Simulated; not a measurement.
# CsGeBr3 with random displacements of 0.13 Å: spectral function in the small cell's zone

Aim: the bands of CsGeBr3 with random displacements of 0.13 Å unfolded onto the small cell's zone, to see what atomic motion does to them. Spin–orbit coupling is left out of the bands unless a step names it.

Calculated with an electronic-structure code; DFT, LDA, plane-wave PAW, default files, scalar-relativistic.

## (1) The starting structure

The cell holds 20 atoms: 4 Cs, 12 Br and 4 Ge. Cell: a = 9.754 Å, b = 9.754 Å, c = 9.754 Å, α = 71.1°, β = 71.1°, γ = 108.9°. It derives from CsGeBr3. How the cell was made: thermal; rms displacement (Å): 0.13.

## (2) Unfolding onto the small cell

The supercell folds the bands of 4 small cells together. Projecting each state on the small cell's wave vectors undoes that and gives the initial-state part of what angle-resolved photoemission maps, without matrix elements.

Contents of input.yaml:

```yaml
crystal:
  lattice:
    - [0.0, 9.1666660452, 3.3349688208]
    - [7.9385656632, -4.5833330226, 3.3349688208]
    - [7.9385656632, 4.5833330226, -3.3349688208]
  atoms:
    - { symbol: Cs, position: [0.991481428, 0.9922020586, 0.9973663772] }
    - { symbol: Cs, position: [0.0008960008, 0.504193417, 0.4983307185] }
    - { symbol: Cs, position: [0.5095519266, 0.00651254, 0.5014580449] }
    - { symbol: Cs, position: [0.4910705464, 0.4951209329, 0.0006172546] }
    - { symbol: Br, position: [0.259495959, 0.4966933221, 0.7384578513] }
    - { symbol: Br, position: [0.2548479074, 0.9853839633, 0.242292137] }
    - { symbol: Br, position: [0.7620026881, 0.4960812646, 0.2406469398] }
    - { symbol: Br, position: [0.7677797513, 0.0071485908, 0.7207310981] }
    - { symbol: Br, position: [0.4920911939, 0.268383313, 0.7303891904] }
    - { symbol: Br, position: [0.5155686481, 0.7739049098, 0.2356810243] }
    - { symbol: Br, position: [0.9966738499, 0.2722524569, 0.2254968052] }
    - { symbol: Br, position: [0.0174618477, 0.7775989599, 0.7207372502] }
    - { symbol: Br, position: [0.2731180509, 0.2717237858, 0.4916106937] }
    - { symbol: Br, position: [0.2579121709, 0.7621389676, 0.9970331248] }
    - { symbol: Br, position: [0.7661519233, 0.2656463678, 0.0032027871] }
    - { symbol: Br, position: [0.7580223362, 0.7619621582, 0.5105338878] }
    - { symbol: Ge, position: [0.4663530134, 0.4703592603, 0.5353690503] }
    - { symbol: Ge, position: [0.4722573955, 0.9775175484, 0.0273561268] }
    - { symbol: Ge, position: [0.9555328371, 0.4762733299, 0.0293038682] }
    - { symbol: Ge, position: [0.9734534403, 0.9694064968, 0.5265798577] }
kpoints:
  mp_grid: { grid: [4, 4, 4] }
scf:
  occupations: { method: fermi_dirac, width: 0.02 }
  n_extra_bands: 35
hamiltonian:
  xc: lda
  pseudopotentials: { kind: paw }
output:
  forces: true
  stress: true
  dos:
    projected:
      site_lists:
        Cs: [0, 1, 2, 3]
        Br: [4, 5, 6, 7, 8, 9, 10, 11, 12, 13, 14, 15]
        Ge: [16, 17, 18, 19]
    de: 0.05
    e_range: [-30, 12]
    method: { smearing: { sigma: 0.1, scheme: gaussian } }
  eigenstates:
    kpoints:
      - [0.0, 0.0, 0.0]
      - [0.03571429, 0.03571429, -0.03571429]
      - [0.07142857, 0.07142857, -0.07142857]
      - [0.10714286, 0.10714286, -0.10714286]
      - [0.14285714, 0.14285714, -0.14285714]
      - [0.17857143, 0.17857143, -0.17857143]
      # [... 40 more points ...]
      - [0.018538, 0.0, 0.018538]
      - [0.009269, 0.0, 0.009269]
    e_range: [-9.0, 7.0]
    unfold: { supercell_matrix: [[1, 1, -1], [1, -1, 1], [1, -1, -1]] }
```

Command:

```sh
$ dft run input.yaml --threads 4 --pin off --max-ram 10240MiB --backend cpu --events-out ev --progress --plain --runs-dir out
```

Numbers of over 12 decimals in the logs are rounded to 6 here.

Log:

```text
scf.n_extra_bands = 35 over 88 filled bands (N_el = 176.0): the run solves 123 bands
Engine: dft, x86_64-unknown-linux-gnu
Pseudopotentials: kind: paw
Pseudopotential: Cs, paw, valence charge 9, recommended cutoff 420 eV (normal), Cs.paw
Pseudopotential: Br, paw, valence charge 7, recommended cutoff 420 eV (normal), Br.paw
Pseudopotential: Ge, paw, valence charge 14, recommended cutoff 420 eV (normal), Ge.paw
Functional definition: SPW92
  exchange = slater_x
  correlation = pw_c
Crystal: 20 atoms, lattice volume = 728.059 Å³
Basis set: ecut = 420 eV, 14201 PW (Γ)
Bands: 123, of which v1, the nominal top of the filled ones, is band 88 counted from 1 (87 counted from 0)
Symmetry: 1 space group operations
Space group: P1 (ITA 1), of the structure as read, at distance tolerance 9.0e-5 Å
k-points: 36 of 64 (time reversal used)
Non-local potential: Cs, projectors of the file, l = 0: 3, l = 1: 2, l = 2: 2, l = 3: 2
Non-local potential: Br, projectors of the file, l = 0: 2, l = 1: 2, l = 2: 2
Non-local potential: Ge, projectors of the file, l = 0: 2, l = 1: 2, l = 2: 3, l = 3: 1
PAW form: soft (Blöchl's): semilocal exchange-correlation on the pseudo side does not see the compensation charge
PAW frozen core: Cs, regenerated for the run's functional, and the local potential with it (the file was generated under x = pbe(κ = 0.804, μ = 0.219515), c = pbe(β = 0.066725))
PAW frozen core: Br, regenerated for the run's functional, and the local potential with it (the file was generated under x = pbe(κ = 0.804, μ = 0.219515), c = pbe(β = 0.066725))
PAW frozen core: Ge, regenerated for the run's functional, and the local potential with it (the file was generated under x = pbe(κ = 0.804, μ = 0.219515), c = pbe(β = 0.066725))
PAW one-centre angular grid: Cs, 194 points (default); XC on 64 Gauss nodes
PAW one-centre angular grid: Br, 110 points (default); XC on 64 Gauss nodes
PAW one-centre angular grid: Ge, 590 points (default); XC on 64 Gauss nodes
Initial density: superposition of atomic densities (neutral atoms: chi_scale 0, normalization atom), corrected by the library's trained network
Initial wavefunctions: pseudopotential atomic-orbital guess
Functional: x = slater, c = lda
SCF iter   1: F=—  HF=-71230.015013 eV  |F-HF|=—  |Δ(HF+E_count)|=         —  Δρ=3.68e-3  dr2=6.05e-2  ethr=1.77e-3  ⟨swp⟩=7.6  Hψ=21332  notcnv=0  defer=507
preconditioner: auto → Resta (q_TF=auto, 2.153 Å⁻¹)  ε∞=3.0  [insulator: Δε(μ)=1.232 eV  Ē_g=11.028 eV  σ=0.020 eV  W_gap=1.00  n_scr=134 (ndim 8)  ℏωp=15.6 eV  f_vac=0.042  D(μ)=0.00/eV (n_scr^D=0)  ε∞_Penn≈3.0]
SCF iter   2: F=—  HF=-71230.007319 eV  |F-HF|=—  |Δ(HF+E_count)|=   7.69e-3  Δρ=2.03e-3  dr2=2.18e-2  ethr=3.44e-5  ⟨swp⟩=2.6  Hψ=7318  notcnv=0  defer=1045
SCF iter   3: F=—  HF=-71230.003617 eV  |F-HF|=—  |Δ(HF+E_count)|=   3.70e-3  Δρ=4.22e-4  dr2=2.46e-3  ethr=1.24e-5  ⟨swp⟩=2.2  Hψ=6757  notcnv=0  defer=1045
SCF iter   4: F=—  HF=-71230.002721 eV  |F-HF|=—  |Δ(HF+E_count)|=   8.96e-4  Δρ=1.54e-4  dr2=3.09e-4  ethr=1.40e-6  ⟨swp⟩=2.0  Hψ=6539  notcnv=0  defer=1045
SCF iter   5: F=—  HF=-71230.002680 eV  |F-HF|=—  |Δ(HF+E_count)|=   4.12e-5  Δρ=6.00e-5  dr2=3.93e-5  ethr=1.76e-7  ⟨swp⟩=2.0  Hψ=6539  notcnv=0  defer=1045
SCF iter   6: F=—  HF=-71230.002441 eV  |F-HF|=—  |Δ(HF+E_count)|=   2.39e-4  Δρ=1.55e-5  dr2=2.91e-6  ethr=2.23e-8  ⟨swp⟩=2.0  Hψ=6619  notcnv=0  defer=1045
SCF iter   7: F=—  HF=-71230.002441 eV  |F-HF|=—  |Δ(HF+E_count)|=   3.12e-7  Δρ=4.84e-6  dr2=3.30e-7  ethr=1.65e-9  ⟨swp⟩=2.0  Hψ=6569  notcnv=0  defer=1045
SCF iter   8: F=-71230.002441 eV  HF=-71230.002441 eV  |F-HF|=1.65e-8  |Δ(HF+E_count)|=   1.56e-8  Δρ=1.32e-6  dr2=2.76e-8  ethr=5.68e-11  ⟨swp⟩=14.1  Hψ=25925  notcnv=0
SCF 1 converged in 8 iterations: F = -71230.002441 eV  dr2 = 2.76e-8
  greatest PAW one-centre occupation: 0.999 electrons in one spin orbital (limit 2), on the Ge atom at site 16 (counted from 0), in its partial waves of l = 2
NSCF: frozen V_eff on 48 k-points
SCF converged after 8 iterations
Free energy (F): -71230.002441 eV
Harris-Foulkes:  -71230.002441 eV  (|F-HF|=1.65e-8)
Internal energy: -71230.002441 eV  (E = F + TS)
E sigma→0 (E₀):  -71230.002441 eV
Fermi energy:    4.388315 eV
--- Per-component energies (eV) ---
  E_band       = -1343.394154
  E_kinetic    = 2612.222983
  E_local      = -16642.478499  (includes V_loc(G=0)·N_el)
  E_nonlocal   = 2658.926893
  E_hartree    = 6756.621930
  E_xc         = -4123.674825
  E_vxc        = -2020.634492  (∫ρ·V_xc dr)
  E_paw        = -53283.250188  (= ΣΔE_a)
  E_vpaw       = -1464.674980  (= ΣTr[D̂ρ^β])
  E_aug_tail   = 0.001176  (compensation charges beyond the density's cutoff)
  E_ewald      = -9219.565576
  E_core_change = 11.193665  (= ΣΔE_core)
  E_smearing   = -0.000000  (= −TS)
  E_closure    = -0.000000  (closes the sum)
  Σ components = -71230.002441   (vs F -71230.002441, Δ=0.00e0)
--- Forces (eV/Å), atoms counted from 1 ---
  atom   1  Cs     0.03555698     0.00458230     0.00742339
  atom   2  Cs    -0.03627124     0.02410132     0.03398282
  atom   3  Cs    -0.03484728    -0.00091167    -0.01899648
  atom   4  Cs     0.03941994    -0.06899697    -0.03334607
  atom   5  Br     0.18933980    -0.14855906    -0.18223775
  atom   6  Br     0.07879913    -0.04490922     0.04003211
  atom   7  Br     0.51375376    -0.36790167    -0.39111699
  atom   8  Br     0.34911404    -0.04336190    -0.23077581
  atom   9  Br     0.01769253     0.88235958    -0.54930070
  atom  10  Br    -0.06952997    -0.31480076     0.13349272
  atom  11  Br     0.02529047     0.25523121    -0.12934961
  atom  12  Br     0.05508018     0.30603977    -0.34252234
  atom  13  Br    -0.25392695    -0.20147382    -0.22208953
  atom  14  Br     0.23711882     0.19739447     0.18499639
  atom  15  Br    -0.58725452    -0.47492249    -0.44064164
  atom  16  Br    -0.24144434    -0.03610770    -0.15041313
  atom  17  Ge     0.01916049    -0.51231902     0.87685949
  atom  18  Ge    -0.31010856     0.15437726    -0.18322137
  atom  19  Ge    -0.02419878     0.67563593     0.93109934
  atom  20  Ge    -0.00273497    -0.28545878     0.66604954
  max |Σ_I F_I| component: 7.56e-5 eV/Å
--- Stress (GPa, compression-positive) ---
       -0.951480      -0.059294      -0.086666
       -0.059294      -1.045038      -0.021160
       -0.086666      -0.021160      -1.045722
  P = ⅓ Tr σ = -1.0141 GPa (-10.141 kbar)
--- Band table (eV; the first three rows and the last of 36) ---
  k-point 0: bands = [... 84 lower, 1.8803, 2.8355, 3.1086, 3.1289, 5.4236, 5.4897, 5.5409, 5.7050, ... 31 higher]
  k-point 1: bands = [... 84 lower, 1.8267, 2.5116, 2.8389, 2.9657, 5.4759, 5.6466, 5.9894, 6.0581, ... 31 higher]
  k-point 2: bands = [... 84 lower, 1.8825, 1.9689, 2.6600, 2.8137, 5.4835, 5.6620, 6.6672, 6.7734, ... 31 higher]
  k-point 35: bands = [... 84 lower, 2.0580, 2.2390, 2.4169, 3.7716, 5.0050, 5.2143, 5.2820, 5.9625, ... 31 higher]
```

Elapsed: 3.2 min, on 4 threads of Intel Xeon at 2.60GHz (Ice Lake), shared host; peak memory 4.7 GiB.

Reading the cycles: dr2 is the Hartree energy of the density residual (eV), the measure of convergence; HF is the Harris–Foulkes estimate of the energy, which meets the free energy F at convergence.

Numbers from this step:

| Item | Value |
| --- | --- |
| free energy | -71230.0024 eV |
| Fermi energy | 4.388 eV |
| symmetry operations | 1 |
| pressure | -1.014 GPa |
| gap on the k-mesh | 1.233 eV |
| zero of energy | valence-band maximum |
| share of occupied states in no projected shell | 0.0036 of the occupied states in the window |

A(k,E), total over k along the path and E. Zero: valence-band maximum.

Ten even steps from '_' (0.03 eV⁻¹) to '@' (5.37 eV⁻¹), each cell a mean:
```
********----==::......--****++====++++++******++==++##******
::::----====++**####**++====**##%%**++==::::==******++======
**##%%##--::::::::::::::..::++====++####******##++--..______
++==--++--________________::______..----++++----==..________
::::....==--____________::..______::..::::::::....--..______
__________--==________::::..::::::________________..--::::::
____________::**++++++==::..__________________________::----
________________::::..______________________________________
________________....________________________________________
______________::....::..____________________________________
__________....__________::..________________________..::....
______..::::..::----::......::::::::..________..::::........
@@@@@@@@####**++++++++******++++==**##@@@@@@%%##++++==------
++++++++==----------------==**%%%%%%##**++++**####**######%%
____....--++%%%%%%%%%%%%##++==------::..____..::======++====
::::::--++++::........::----::..____..::::::::....::::::::::
======--..________________::--==================--::::::::::
....________________________________..........______________
____________________________________________________________
____________________________________________________________
..______________________________________....________________
::----::......________......::----------::::------..........
```
Columns: k along the path (Å⁻¹) from 0 to 3.08 (not evenly spaced); rows upwards: E (eV) from -8.08 to 5.62.

Peaks of A(k,E) at the labelled points: for each region the eleven nearest the zero at most, each over 6 % of that point's highest, and the highest may be left out; weight and spread sum the levels within three half widths or 0.3 eV, so near peaks share levels. Peaks of the spectral function, the first 40 of 79 rows:

| point | weight on | E (eV) | A (1/eV) | weight near the peak | rms spread of levels (eV) |
| --- | --- | --- | --- | --- | --- |
| Γ | total | -7.52 | 3.247 | 0.966 | 0 |
| Γ | total | -4.92 | 5.523 | 1.917 | 0.052 |
| Γ | total | -4.16 | 3.17 | 0.937 | 0 |
| Γ | total | -2.56 | 6.611 | 3.869 | 0.133 |
| Γ | total | -2.28 | 8.663 | 4.828 | 0.14 |
| Γ | total | 2.62 | 3.253 | 0.981 | 0 |
| Γ | total | 3.6 | 6.605 | 1.969 | 0.005 |
| Γ | total | 3.96 | 4.139 | 1.748 | 0.114 |
| Γ | total | 4.2 | 4.382 | 2.614 | 0.153 |
| Γ | total | 4.3 | 4.326 | 1.867 | 0.103 |
| Γ | total | 5.54 | 7.674 | 2.78 | 0.053 |
| T | total | -3.6 | 7.16 | 2.911 | 0.083 |
| T | total | -3.12 | 4.958 | 2.292 | 0.135 |
| T | total | -1.9 | 8.583 | 2.819 | 0.032 |
| T | total | 0 | 3.149 | 0.96 | 0 |
| T | total | 1.24 | 4.063 | 2.874 | 0.118 |
| T | total | 1.48 | 5.94 | 2.874 | 0.118 |
| T | total | 4.2 | 2.378 | 0.997 | 0.098 |
| T | total | 4.88 | 6.224 | 2.901 | 0.102 |
| H_2 | total | -3.6 | 7.078 | 2.911 | 0.084 |
| H_2 | total | -3.12 | 4.959 | 2.295 | 0.135 |
| H_2 | total | -1.9 | 8.533 | 2.819 | 0.032 |
| H_2 | total | -0.02 | 3.134 | 0.96 | 0 |
| H_2 | total | 1.26 | 4.058 | 2.873 | 0.118 |
| H_2 | total | 1.48 | 6.05 | 2.873 | 0.118 |
| H_2 | total | 4.2 | 2.408 | 0.995 | 0.097 |
| H_2 | total | 4.9 | 6.186 | 2.967 | 0.114 |
| H_0 | total | -3.6 | 7.063 | 2.911 | 0.084 |
| H_0 | total | -3.12 | 4.956 | 2.298 | 0.135 |
| H_0 | total | -1.9 | 8.529 | 2.818 | 0.032 |
| H_0 | total | -0.02 | 3.131 | 0.96 | 0 |
| H_0 | total | 1.26 | 4.06 | 2.874 | 0.121 |
| H_0 | total | 1.48 | 5.763 | 2.874 | 0.121 |
| H_0 | total | 4.2 | 2.386 | 0.996 | 0.097 |
| H_0 | total | 4.9 | 6.204 | 2.966 | 0.114 |
| L | total | -4.72 | 3.823 | 1.963 | 0.11 |
| L | total | -3.42 | 2.549 | 1.081 | 0.106 |
| L | total | -2.56 | 7.581 | 4.174 | 0.124 |
| L | total | -2.46 | 7.198 | 3.901 | 0.106 |
| L | total | -1.7 | 1.549 | 0.677 | 0.123 |

Edge weights, by row:

| state (among the solved points) | E (eV) | k1 | k2 | k3 | weight |
| --- | --- | --- | --- | --- | --- |
| valence top | 0 | 0.5 | 0.5 | 0.5 | 0.96 |
| valence top | 0 | 0 | 0.5 | 0 | 0.019 |
| valence top | 0 | 0.5 | 0 | 0 | 0.011 |
| conduction bottom | 1.233 | 0.5 | 0.5 | 0.5 | 0.966 |
| conduction bottom | 1.233 | 0 | 0.5 | 0 | 0.016 |

The DOS has structure finer than the step of the table below, so its rows give means over 2 eV, whole bins alone (the curve runs from -26.9 to 5.69 eV). Peaks (eV: height): total -24.8: 136, -14.8: 35.4, -8.3: 112, -2.4: 42.6; Br 4p -4.8: 12.5, -3.5: 18.6, -2.4: 41.4; Cs 5p -8.3: 100; Ge 4s -15.5: 1.90, -8.3: 5.82, -8.0: 4.92, -1.0: 1.62; Ge 4p -4.8: 5.08, 2.2: 7.15, 3.3: 5.28, 4.1: 5.15.

* holds the states left over by the projection beside any projected weight of its own. The DOS by E, zero at the valence-band maximum; means over each step; 7 of 10 lines; values in states/eV/cell:

| E (eV) | total | Br 4p | Cs 5p | Ge 4s | Ge 4p | Br 4s | Cs 6p* |
| --- | --- | --- | --- | --- | --- | --- | --- |
| -24 | 15.7 | 0.00603 | 0 | 3.1e-5 | 6.6e-4 | 0.00534 | 0 |
| -22 | 4.00 | 0.00813 | 0 | 6.2e-5 | 0.00536 | 4.0e-4 | 0 |
| -20 | 0 | 0 | 0 | 0 | 0 | 0 | 0 |
| -18 | 0 | 0 | 0 | 0 | 0 | 0 | 0 |
| -16 | 5.62 | 0.0453 | 0.00484 | 0.320 | 0.338 | 4.73 | 0 |
| -14 | 6.38 | 0.00638 | 0.00310 | 0.0186 | 0.420 | 5.86 | 0 |
| -12 | 0 | 0 | 0 | 0 | 0 | 0 | 0 |
| -10 | 0.0493 | 0.0179 | 2.0e-4 | 0.0277 | 2.8e-4 | 0.00303 | 1.8e-4 |
| -8 | 16.0 | 1.36 | 11.8 | 2.32 | 0.0580 | 0.379 | 0.0215 |
| -6 | 0.146 | 0.101 | 0 | 2.1e-4 | 0.0418 | 0.00131 | 0.00161 |
| -4 | 15.5 | 12.3 | 0 | 0.168 | 2.27 | 0.200 | 0.224 |
| -2 | 19.5 | 17.9 | 0 | 0.622 | 0.553 | 0.0486 | 0.227 |
| 0 | 0.935 | 0.496 | 0 | 0.248 | 0.164 | 0.0116 | 0.0138 |
| 2 | 5.13 | 0.968 | 0 | 0.111 | 3.25 | 0.344 | 0.308 |
| 4 | 16.2 | 1.89 | 0 | 0.0992 | 3.65 | 0.328 | 7.92 |

Sums over each group's atoms; a table of it gives point samples, which can step over narrow peaks. DOS of the group against E, zero at the valence-band maximum; 7 of 8 lines; values in states/eV:

| E (eV) | Br: Br 4p | Cs: Cs 5p | Ge: Ge 4s | Ge: Ge 4p | Br: Br 4s | Cs: Cs 6s | Ge: Ge 3d |
| --- | --- | --- | --- | --- | --- | --- | --- |
| -18 | 0 | 0 | 0 | 0 | 0 | 0 | 0 |
| -16 | 1.4e-4 | 0 | 0.00132 | 4.4e-4 | 0.0111 | 0.00157 | 0 |
| -14 | 0 | 0 | 0 | 0 | 0 | 0 | 0 |
| -12 | 0 | 0 | 0 | 0 | 0 | 0 | 0 |
| -10 | 0 | 0 | 0 | 0 | 0 | 0 | 0 |
| -8 | 1.76 | 4.20 | 3.75 | 0.0777 | 0.672 | 0.00956 | 2.5e-4 |
| -6 | 0 | 0 | 0 | 0 | 0 | 0 | 0 |
| -4 | 8.15 | 0 | 0.220 | 2.02 | 0.229 | 0.177 | 0.00346 |
| -2 | 20.4 | 0 | 0.456 | 0.442 | 0.0333 | 0.0416 | 9.8e-4 |
| 0 | 0.0471 | 0 | 0.0291 | 0.0140 | 3.9e-4 | 1.4e-5 | 0 |
| 2 | 1.53 | 0 | 0.194 | 5.41 | 0.577 | 0.0645 | 4.7e-4 |
| 4 | 2.01 | 0 | 0.0824 | 3.71 | 0.372 | 2.81 | 9.7e-4 |

Simulated valence spectra by photon energy, shown to 13 eV, since a deeper line would dwarf them at some energies; the 100 % can be that line's tail at the edge; this run's widths, added to any smearing of the DOS itself: Gaussian 0.3 eV, Lorentzian 0.2 eV plus 0.08 an eV of depth. Table of intensity by binding energy, zero at the valence-band maximum; values in % of the maximum within 13 eV:

| binding energy (eV) | 21.2 eV | 40.8 eV | 150 eV | 1486.7 eV | 5950 eV |
| --- | --- | --- | --- | --- | --- |
| -1.0 | 1.33 | 1.48 | 3.27 | 1.71 | 1.20 |
| -0.5 | 1.81 | 1.98 | 3.88 | 2.26 | 1.58 |
| 0.0 | 2.89 | 3.16 | 5.32 | 3.59 | 2.54 |
| 0.5 | 6.81 | 7.62 | 11.0 | 8.86 | 6.52 |
| 1.0 | 14.6 | 16.2 | 21.3 | 18.7 | 13.6 |
| 1.5 | 25.5 | 26.8 | 31.7 | 29.2 | 19.9 |
| 2.0 | 68.5 | 68.2 | 70.6 | 69.7 | 43.0 |
| 2.5 | 98.8 | 97.5 | 98.8 | 98.8 | 60.0 |
| 3.0 | 75.7 | 75.0 | 77.2 | 76.3 | 46.7 |
| 3.5 | 55.5 | 55.7 | 59.8 | 57.9 | 36.3 |
| 4.0 | 37.0 | 37.6 | 42.2 | 39.8 | 25.4 |
| 4.5 | 31.2 | 32.0 | 36.5 | 34.0 | 21.6 |
| 5.0 | 20.3 | 21.1 | 24.8 | 22.3 | 14.5 |
| 5.5 | 8.29 | 9.06 | 12.0 | 9.59 | 7.17 |
| 6.0 | 6.07 | 7.09 | 9.64 | 7.37 | 6.43 |
| 6.5 | 6.81 | 8.35 | 10.4 | 8.43 | 8.20 |
| 7.0 | 10.5 | 13.2 | 14.1 | 12.9 | 13.5 |
| 7.5 | 22.6 | 28.7 | 25.9 | 27.5 | 29.9 |
| 8.0 | 60.3 | 76.1 | 57.9 | 69.6 | 77.1 |
| 8.5 | 70.5 | 88.6 | 66.0 | 80.3 | 89.0 |
| 9.0 | 27.8 | 35.5 | 31.5 | 33.8 | 37.0 |
| 9.5 | 11.4 | 14.8 | 16.7 | 14.7 | 15.9 |
| 10.0 | 6.02 | 7.94 | 12.2 | 8.54 | 9.09 |
| 10.5 | 3.72 | 5.11 | 10.7 | 6.14 | 6.47 |
| 11.0 | 2.54 | 3.72 | 10.5 | 5.15 | 5.43 |
| 11.5 | - | 2.99 | 10.9 | 4.88 | 5.21 |
| 12.0 | - | 2.63 | 11.9 | 5.16 | 5.64 |
| 12.5 | - | 2.55 | 13.7 | 6.04 | 6.83 |

Maxima picked by a test of local sharpness, so broad peaks and shoulders can be missing; peaks within 0.45 eV of a curve's cut are left out. Valence peaks, by row:

| photon energy (eV) | binding energy (eV) | height (% of the maximum within 13 eV) | main shell | its share (%) |
| --- | --- | --- | --- | --- |
| 21.2 | 8.283 | 79.7 | Cs 5p | 92.36 |
| 21.2 | 2.433 | 100 | Br 4p | 99.1 |
| 40.8 | 24.88 | 32.86 | Ge 3d | 98.95 |
| 40.8 | 14.98 | 11.3 | Br 4s | 80.58 |
| 40.8 | 8.283 | 100 | Cs 5p | 89.82 |
| 40.8 | 2.433 | 98.72 | Br 4p | 98.25 |
| 150 | 24.88 | 948 | Ge 3d | 99.83 |
| 150 | 14.98 | 69.4 | Br 4s | 78.25 |
| 150 | 8.283 | 72.88 | Cs 5p | 67.59 |
| 150 | 2.433 | 100 | Br 4p | 94.46 |
| 1487 | 24.88 | 88.3 | Ge 3d | 98.33 |
| 1487 | 21.78 | 23.51 | Cs 5s | 54.46 |
| 1487 | 14.98 | 47.08 | Br 4s | 92.09 |
| 1487 | 8.283 | 90.09 | Cs 5p | 81.26 |
| 1487 | 2.433 | 100 | Br 4p | 97.12 |
| 5950 | 24.78 | 12.2 | Ge 3d | 80.91 |
| 5950 | 21.53 | 23.84 | Cs 5s | 91.71 |
| 5950 | 14.98 | 60.84 | Br 4s | 95.65 |
| 5950 | 8.283 | 100 | Cs 5p | 82.88 |
| 5950 | 2.433 | 60.73 | Br 4p | 95.39 |

(Part 1 of 3 ends here.)

[Logs are printed without paths, hosts, clocks, repeated set-up lines and the standing remarks that a program may print on its own settings, such as how far it seeks lower states.]

[Hosts, paths, dates, database ids (printed as entryN), source tags and the programs' standing remarks are cut or masked in the printed files.]

[Maps of the electrostatic potential energy from the program leave out the sawtooth potential of an applied field or a dipole correction, so their vacuum need not be flat; work functions include it.]
